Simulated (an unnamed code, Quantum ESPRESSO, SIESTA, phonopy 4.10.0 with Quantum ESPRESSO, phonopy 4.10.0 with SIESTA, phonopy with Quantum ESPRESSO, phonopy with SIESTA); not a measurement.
## CsH (Fm-3m): modes at Γ in several programs

Is this structure of CsH (Fm-3m) stable at the zone centre, and do the programs agree?

Calculated with Quantum ESPRESSO 7.5; DFT LDA, plane waves, GBRV ultrasoft pseudopotentials (first level).

This is a report of a sequence of runs, with most program output left out.

The database entry behind the starting cell differs from later determinations by our own check (0.1 to 0.3 % short, probably kX units), so it need not match the best structure at ambient conditions.

## Step 1: The structure

It takes space group Fm-3m (No. 225, cubic). Conventional cell: a = 6.376 Å, b = 6.376 Å, c = 6.376 Å, α = 90.00°, β = 90.00°, γ = 90.00°. Cs has 6 H at 3.19 Å nearest. Nearest to H lie 6 Cs at 3.19 Å. Farther neighbours are not listed.

## Step 2: A first look

A cheap run with smearing and empty bands tells whether the crystal has a gap, which sets the smearing width and the k meshes later on.

This step: DFT LDA, scalar-relativistic, plane waves, PAW; PAW set soft_1 (unnamed code).

Input file input.yaml:

```yaml
crystal:
  lattice:
    - [-3.188, 0.0, 3.188]
    - [0.0, 3.188, 3.188]
    - [-3.188, 3.188, 0.0]
  atoms:
    - { symbol: Cs, position: [0.0, 0.0, 0.0] }
    - { symbol: H, position: [0.5, 0.5, 0.5] }
kpoints:
  mp_grid: { grid: [6, 6, 6] }
hamiltonian:
  xc: lda
  pseudopotentials: { kind: paw, paw: { folder: soft_1 }, xc_functional: pbe }
scf:
  occupations: { method: gaussian, width: 0.1 }
output:
  forces: true
  stress: true
  eigenvalues: true
```

Launch:

```
$ dft run input.yaml --threads 4 --pin off --max-ram 9216MiB --backend cpu --events-out ev --progress --plain --runs-dir out
```

Run time: 0.34 s. Hardware: 4 threads of Arm Neoverse V2, shared host; peak memory 0.28 GiB; 0.82 s of CPU time.

Worked out from the results:

| Item | Value |
| --- | --- |
| pressure | -1.252 GPa |
| gap on the k-mesh | 1.953 eV |
| volume per atom | 32.40 Å³ |

A gap of 2.0 eV opens on this mesh, so the crystal is taken as an insulator; the start stands at -1.3 GPa.

## Step 3: The level's own cell, Quantum ESPRESSO LDA

A level has its own equilibrium cell, which is sought here; levels that aren't relaxed below take the first one's cell. Plane waves with GBRV ultrasoft potentials: the basis doesn't move with the atoms and converges with the cutoff.

This step: DFT LDA, plane waves, GBRV ultrasoft pseudopotentials (Quantum ESPRESSO 7.5).

Input file relax.py:

```python
import os
import numpy as np
from ase.io import read, write
from ase.calculators.espresso import Espresso, EspressoProfile
from ase.constraints import FixSymmetry
from ase.optimize import BFGS
from ase.filters import FrechetCellFilter

def calculator(label):
    return Espresso(profile=EspressoProfile(command='mpirun -n 4 pw.x -nk 4', pseudo_dir=os.path.abspath('pseudo')), directory=label,
                    pseudopotentials={'Cs': 'Cs.upf', 'H': 'H.upf'}, kpts=(6, 6, 6),
                    input_data=dict(ecutwfc=54.0, ecutrho=324.0, occupations='smearing', smearing='gaussian', degauss=0.002, conv_thr=1e-10,
                                    mixing_beta=0.7, electron_maxstep=200, tprnfor=True, tstress=True, disk_io='none'))

atoms = read('POSCAR')
atoms.set_constraint(FixSymmetry(atoms, symprec=1e-3))
atoms.calc = calculator('relax')
opt = BFGS(FrechetCellFilter(atoms), trajectory='relax.traj')
if not opt.run(fmax=0.002, steps=80):
    raise RuntimeError('relaxation not converged')
print('cell', atoms.cell.cellpar().round(4), 'volume per atom', round(atoms.get_volume() / len(atoms), 4))
```

Input file POSCAR:

```
Cs H 
 1.0000000000000000
    -3.1880000000000002    0.0000000000000000    3.1880000000000002
     0.0000000000000000    3.1880000000000002    3.1880000000000002
    -3.1880000000000002    3.1880000000000002    0.0000000000000000
 Cs  H  
   1   1
Direct
 -0.0000000000000000  0.0000000000000000 -0.0000000000000000
  0.5000000000000000  0.5000000000000000  0.5000000000000000
```

Launch:

```
$ python relax.py
```

The steps of the relaxation:

```
step  energy less that of the first step (eV)  volume (Å³)
   1                                   0.0000        64.80
   2                                  -0.0029        64.44
   3                                  -0.0369        55.42
   4                                  -0.0375        56.47
   5                                  -0.0375        56.36
```

```
conventional cell, symmetrised  before  after   change
                         a (Å)   6.376  6.086   -4.5 %
                         b (Å)   6.376  6.086   -4.5 %
                         c (Å)   6.376  6.086   -4.5 %
              volume (Å³/atom)   32.40  28.18  -13.0 %
```

The relaxed structure:

```cif
data_structure
_symmetry_space_group_name_H-M 'P 1'
_symmetry_Int_Tables_number 1
_cell_length_a 4.3035
_cell_length_b 4.3035
_cell_length_c 4.3035
_cell_angle_alpha 60.000
_cell_angle_beta 60.000
_cell_angle_gamma 60.000
_cell_volume 56.36
loop_
_atom_site_label
_atom_site_type_symbol
_atom_site_fract_x
_atom_site_fract_y
_atom_site_fract_z
_atom_site_occupancy
Cs1 Cs 0.00000 0.00000 0.00000 1
H2 H 0.50000 0.50000 0.50000 1
```

Worked out from the results:

* volume per atom: 28.18 Å³

The cutoff is raised for this step, since the stress converges more slowly than the forces and a low one would shrink the cell.

## Step 4: Forces on displaced atoms, Quantum ESPRESSO LDA (own cell)

At the zone centre all cells move alike, so single atoms of the unit cell are moved, by 0.03 Å along the few directions that symmetry leaves unlike.

Input file forces.py:

```python
import os
import numpy as np
from ase.io import read, write
from ase.calculators.espresso import Espresso, EspressoProfile
from glob import glob

def calculator(label):
    return Espresso(profile=EspressoProfile(command='mpirun -n 4 pw.x -nk 4', pseudo_dir=os.path.abspath('pseudo')), directory=label,
                    pseudopotentials={'Cs': 'Cs.upf', 'H': 'H.upf'}, kpts=(6, 6, 6),
                    input_data=dict(ecutwfc=40.0, ecutrho=240.0, occupations='smearing', smearing='gaussian', degauss=0.002, conv_thr=1e-10,
                                    mixing_beta=0.7, electron_maxstep=200, tprnfor=True, tstress=False, disk_io='none'))

forces = []
for name in sorted(glob('POSCAR-*')):
    atoms = read(name, format='vasp')
    atoms.calc = calculator(name.replace('POSCAR', 'disp'))
    forces.append(atoms.get_forces())
    print(name, 'energy', round(atoms.get_potential_energy(), 6), 'eV  largest force', round(float(abs(forces[-1]).max()), 5), 'eV/A', flush=True)
np.save('forces.npy', np.array(forces))
```

Input file POSCAR:

```
Cs H 
 1.0000000000000000
    -3.0430274000000010    0.0000000000000000    3.0430274000000010
     0.0000000000000000    3.0430274000000002    3.0430274000000010
    -3.0430274000000010    3.0430274000000006    0.0000000000000000
 Cs  H  
   1   1
Direct
 -0.0000000000000000  0.0000000000000000  0.0000000000000000
  0.4999999999999998  0.5000000000000001  0.5000000000000001
```

Input file displace.py:

```python
import phonopy
from phonopy.interface.calculator import read_crystal_structure, write_supercells_with_displacements

cell, info = read_crystal_structure('POSCAR', interface_mode='vasp')
ph = phonopy.Phonopy(cell, supercell_matrix=[1, 1, 1], primitive_matrix='P')
ph.generate_displacements(distance=0.03)
write_supercells_with_displacements('vasp', ph.supercell, ph.supercells_with_displacements)
ph.save('phonopy_disp.yaml')
print(len(ph.supercells_with_displacements), 'displaced supercells of', len(ph.supercell), 'atoms')
```

Launch:

```
$ python displace.py
$ python forces.py
```

The largest force component is 0.016 eV/Å. The forces are taken at 40 Ry, well under the cutoff of the relaxation, so they carry a larger basis error.

## Step 5: From forces to phonons, Quantum ESPRESSO LDA (own cell)

Forces over shifts give the constants, symmetry fills in the rest, and the drift of the forces is removed so that the acoustic modes vanish at Γ.

Input file phonons.py:

```python
import numpy as np
import phonopy

ph = phonopy.load('phonopy_disp.yaml', produce_fc=False, is_nac=False)
f = np.load('forces.npy')
ph.forces = f - f.mean(axis=1, keepdims=True)
ph.produce_force_constants()
ph.symmetrize_force_constants()
ph.run_qpoints([[0, 0, 0]])
print('THz', np.round(ph.qpoints.frequencies[0], 3))
ph.set_irreps([0, 0, 0], degeneracy_tolerance=0.05)
ph.show_irreps()
```

Launch:

```
$ python phonons.py
```

Numbers from this step:

```yaml
highest_optical_zone_centre_mode_no_lo_to_term: 454.4 cm⁻¹
lowest_optical_zone_centre_mode: 454.4 cm⁻¹
```

No LO-TO term; unit eigenvectors of the mass-weighted matrix. The modes at Γ (shares of kinetic energy by element, %):

```
mode  frequency (cm⁻¹)  symmetry  Cs %  H %
   1               0.0       T1u    99    1
   2               0.0       T1u    99    1
   3               0.0       T1u    99    1
   4             454.4       T1u     1   99
   5             454.4       T1u     1   99
   6             454.4       T1u     1   99
```

Displacements in mode 4 (454.4 cm⁻¹), the largest set to 1:
```
Cs1  0.00  0.00 -0.01
H2   0.00  0.00  1.00
```

The lowest optical mode at Γ lies at 454 cm⁻¹.

## Step 6: The level's own cell, SIESTA LDA TZP

A level has its own equilibrium cell, which is sought here; levels that aren't relaxed below take the first one's cell. Strictly confined atomic orbitals (TZP) keep the basis small; forces then carry an error of the basis and a ripple from the real-space grid.

This step: DFT LDA, numerical atomic orbitals (TZP), PseudoDojo norm-conserving pseudopotentials converted to PSML (SIESTA 5.4.2).

Input file relax.py:

```python
import os
import numpy as np
from ase.io import read, write
from ase.units import Rydberg
from ase.calculators.siesta import Siesta
from ase.calculators.siesta.parameters import Species
from ase.constraints import FixSymmetry
from ase.optimize import BFGS
from ase.filters import FrechetCellFilter

def calculator(label):
    return Siesta(label='siesta', directory=label, command='mpirun -n 4 siesta < PREFIX.fdf > PREFIX.out', xc='PW92', basis_set='TZP',
                  energy_shift=0.02 * Rydberg, mesh_cutoff=800 * Rydberg, spin='non-polarized', pseudo_path=os.path.abspath('pseudo'), symlink_pseudos=True,
                  species=[Species(symbol=e, basis_set='TZP', pseudopotential=e + '.psml') for e in ['Cs', 'H']],
                  fdf_arguments={'kgrid.MonkhorstPack': ['6 0 0 0.0', '0 6 0 0.0', '0 0 6 0.0'], 'SCF.DM.Tolerance': 1e-6, 'MaxSCFIterations': 200, 'SCF.MustConverge': True,
                                 'ElectronicTemperature': '0.01 eV', 'SCF.Mixer.Weight': 0.2, 'SCF.Mixer.History': 8, 'Diag.ParallelOverK': True,
                                 'Grid.CellSampling': ['0.5 0.5 0.0', '0.5 0.0 0.5', '0.0 0.5 0.5']})

atoms = read('POSCAR')
atoms.set_constraint(FixSymmetry(atoms, symprec=1e-3))
atoms.calc = calculator('relax')
opt = BFGS(FrechetCellFilter(atoms), trajectory='relax.traj')
if not opt.run(fmax=0.002, steps=80):
    raise RuntimeError('relaxation not converged')
print('cell', atoms.cell.cellpar().round(4), 'volume per atom', round(atoms.get_volume() / len(atoms), 4))
```

POSCAR is that of step 4.

Launch:

```
$ python relax.py
```

The steps of the relaxation:

```
step  energy less that of the first step (eV)  volume (Å³)
   1                                   0.0000        56.36
   2                                  -0.0010        56.54
   3                                  -0.0090        60.10
   4                                  -0.0091        59.74
```

```
conventional cell, symmetrised  before  after  change
                         a (Å)   6.086  6.206  +2.0 %
                         b (Å)   6.086  6.206  +2.0 %
                         c (Å)   6.086  6.206  +2.0 %
              volume (Å³/atom)   28.18  29.87  +6.0 %
```

The relaxed structure:

```
Cs H
1.0
    -3.10282    0.00000    3.10282
     0.00000    3.10282    3.10282
    -3.10282    3.10282    0.00000
Cs H
1 1
Direct
  0.00000 0.00000 0.00000
  0.50000 0.50000 0.50000
```

Numbers from this step:

```yaml
volume_per_atom: 29.87 Å³
```

Its volume is 6.0 % above that of the first level, more than one functional should allow: the basis or the potentials of one of the two are at fault.

## Step 7: Displaced cells, SIESTA LDA TZP (own cell)

Input file forces.py:

```python
import os
import numpy as np
from ase.io import read, write
from ase.units import Rydberg
from ase.calculators.siesta import Siesta
from ase.calculators.siesta.parameters import Species
from glob import glob

def calculator(label):
    return Siesta(label='siesta', directory=label, command='mpirun -n 4 siesta < PREFIX.fdf > PREFIX.out', xc='PW92', basis_set='TZP',
                  energy_shift=0.02 * Rydberg, mesh_cutoff=800 * Rydberg, spin='non-polarized', pseudo_path=os.path.abspath('pseudo'), symlink_pseudos=True,
                  species=[Species(symbol=e, basis_set='TZP', pseudopotential=e + '.psml') for e in ['Cs', 'H']],
                  fdf_arguments={'kgrid.MonkhorstPack': ['6 0 0 0.0', '0 6 0 0.0', '0 0 6 0.0'], 'SCF.DM.Tolerance': 1e-6, 'MaxSCFIterations': 200, 'SCF.MustConverge': True,
                                 'ElectronicTemperature': '0.01 eV', 'SCF.Mixer.Weight': 0.2, 'SCF.Mixer.History': 8, 'Diag.ParallelOverK': True,
                                 'Grid.CellSampling': ['0.5 0.5 0.0', '0.5 0.0 0.5', '0.0 0.5 0.5']})

forces = []
for name in sorted(glob('POSCAR-*')):
    atoms = read(name, format='vasp')
    atoms.calc = calculator(name.replace('POSCAR', 'disp'))
    forces.append(atoms.get_forces())
    print(name, 'energy', round(atoms.get_potential_energy(), 6), 'eV  largest force', round(float(abs(forces[-1]).max()), 5), 'eV/A', flush=True)
np.save('forces.npy', np.array(forces))
```

Input file POSCAR:

```
Cs H 
 1.0000000000000000
    -3.1028161000000001    0.0000000000000000    3.1028161000000001
     0.0000000000000000    3.1028160999999996    3.1028161000000001
    -3.1028161000000001    3.1028160999999996    0.0000000000000000
 Cs  H  
   1   1
Direct
 -0.0000000000000000  0.0000000000000000  0.0000000000000000
  0.5000000000000000  0.5000000000000000  0.5000000000000000
```

displace.py is that of step 4.

Launch:

```
$ python displace.py
$ python forces.py
```

Numbers from this step:

| Item | Value |
| --- | --- |
| net force left over, by displaced cell | 3.00e-5, 3.00e-5 eV/Å |

The largest force component is 0.015 eV/Å.

## Step 8: Force constants by phonopy, SIESTA LDA TZP (own cell)

phonons.py is that of step 5.

Launch:

```
$ python phonons.py
```

Worked out from the results:

* highest optical zone-centre mode (no LO-TO term): 440.0 cm⁻¹
* lowest optical zone-centre mode: 440.0 cm⁻¹

No LO-TO term; unit eigenvectors of the mass-weighted matrix. Modes at Γ, with each element's share of the kinetic energy:

```
mode  frequency (cm⁻¹)  symmetry  Cs %  H %
   1               0.0       T1u    99    1
   2               0.0       T1u    99    1
   3               0.0       T1u    99    1
   4             440.0       T1u     1   99
   5             440.0       T1u     1   99
   6             440.0       T1u     1   99
```

The highest optical mode goes from 454 cm⁻¹ in the first level to 440 cm⁻¹, in a cell 6.0 % larger, which alone would push it that way.

## Step 9: Side by side: Quantum ESPRESSO LDA GBRV ultrasoft 40 (own cell) and SIESTA LDA TZP (own cell)

Both runs label their modes, so like is set beside like.

The SIESTA run has an energy shift of 0.02 Ry.

Numbers from this step:

* root-mean-square difference: 14.46 cm⁻¹
* largest difference: 14.46 cm⁻¹

Optical modes, paired by symmetry label. Frequencies side by side, by row:

```
q (reciprocal lattice)  mode  Quantum ESPRESSO LDA GBRV ultrasoft 40 (own cell) (cm⁻¹)  SIESTA LDA TZP (own cell) (cm⁻¹)
                 0 0 0     4                                                     454.4                               440
                 0 0 0     5                                                     454.4                               440
                 0 0 0     6                                                     454.4                               440
```

The largest difference on the solved modes is 14.5 cm⁻¹, 3.2 % of the first level's highest frequency, on a mode that goes from 454 to 440 cm⁻¹.

## Step 10: The level's own cell, SIESTA LDA DZP

A level has its own equilibrium cell, which is sought here; levels that aren't relaxed below take the first one's cell. Strictly confined atomic orbitals (DZP) keep the basis small; forces then carry an error of the basis and a ripple from the real-space grid.

This step: DFT LDA, numerical atomic orbitals (DZP), PseudoDojo norm-conserving pseudopotentials converted to PSML (SIESTA 5.4.2).

Changes to relax.py since step 6:

```diff
@@ -11,5 +11,5 @@
 def calculator(label):
-    return Siesta(label='siesta', directory=label, command='mpirun -n 4 siesta < PREFIX.fdf > PREFIX.out', xc='PW92', basis_set='TZP',
-                  energy_shift=0.02 * Rydberg, mesh_cutoff=800 * Rydberg, spin='non-polarized', pseudo_path=os.path.abspath('pseudo'), symlink_pseudos=True,
-                  species=[Species(symbol=e, basis_set='TZP', pseudopotential=e + '.psml') for e in ['Cs', 'H']],
+    return Siesta(label='siesta', directory=label, command='mpirun -n 4 siesta < PREFIX.fdf > PREFIX.out', xc='PW92', basis_set='DZP',
+                  energy_shift=0.005 * Rydberg, mesh_cutoff=800 * Rydberg, spin='non-polarized', pseudo_path=os.path.abspath('pseudo'), symlink_pseudos=True,
+                  species=[Species(symbol=e, basis_set='DZP', pseudopotential=e + '.psml') for e in ['Cs', 'H']],
                   fdf_arguments={'kgrid.MonkhorstPack': ['6 0 0 0.0', '0 6 0 0.0', '0 0 6 0.0'], 'SCF.DM.Tolerance': 1e-6, 'MaxSCFIterations': 200, 'SCF.MustConverge': True,
```

Input file POSCAR:

```
Cs H 
 1.0000000000000000
    -3.0430274000000010    0.0000000000000000    3.0430274000000010
     0.0000000000000000    3.0430274000000002    3.0430274000000010
    -3.0430274000000010    3.0430274000000006    0.0000000000000000
 Cs  H  
   1   1
Direct
 -0.0000000000000000  0.0000000000000000  0.0000000000000000
  0.4999999999999998  0.5000000000000001  0.5000000000000001
```

Launch:

```
$ python relax.py
```

The steps of the relaxation:

```
step  energy less that of the first step (eV)  volume (Å³)
   1                                   0.0000        56.36
   2                                  -0.0015        56.59
   3                                  -0.0117        59.82
   4                                  -0.0117        60.02
```

```
conventional cell, symmetrised  before  after  change
                         a (Å)   6.086  6.215  +2.1 %
                         b (Å)   6.086  6.215  +2.1 %
                         c (Å)   6.086  6.215  +2.1 %
              volume (Å³/atom)   28.18  30.01  +6.5 %
```

The relaxed structure:

```xyz
2
Lattice="-3.1075 0.0000 3.1075 0.0000 3.1075 3.1075 -3.1075 3.1075 0.0000" Properties=species:S:1:pos:R:3 pbc="T T T"
Cs    0.0000    0.0000    0.0000
H    -3.1075    3.1075    3.1075
```

Numbers from this step:

```
volume per atom : 30.01 Å³
```

Its volume is 6.5 % above that of the first level, more than one functional should allow: the basis or the potentials of one of the two are at fault.

(Continued in part 2 of 2.)

[Host names and launcher messages were left out of these logs when they were recorded.]

[Logs are printed without paths, hosts, clocks, repeated set-up lines and the standing remarks that a program may print on its own settings, such as how far it seeks lower states.]

[Hosts, paths, dates, database ids (printed as entryN), source tags and the programs' standing remarks are cut or masked in the printed files.]
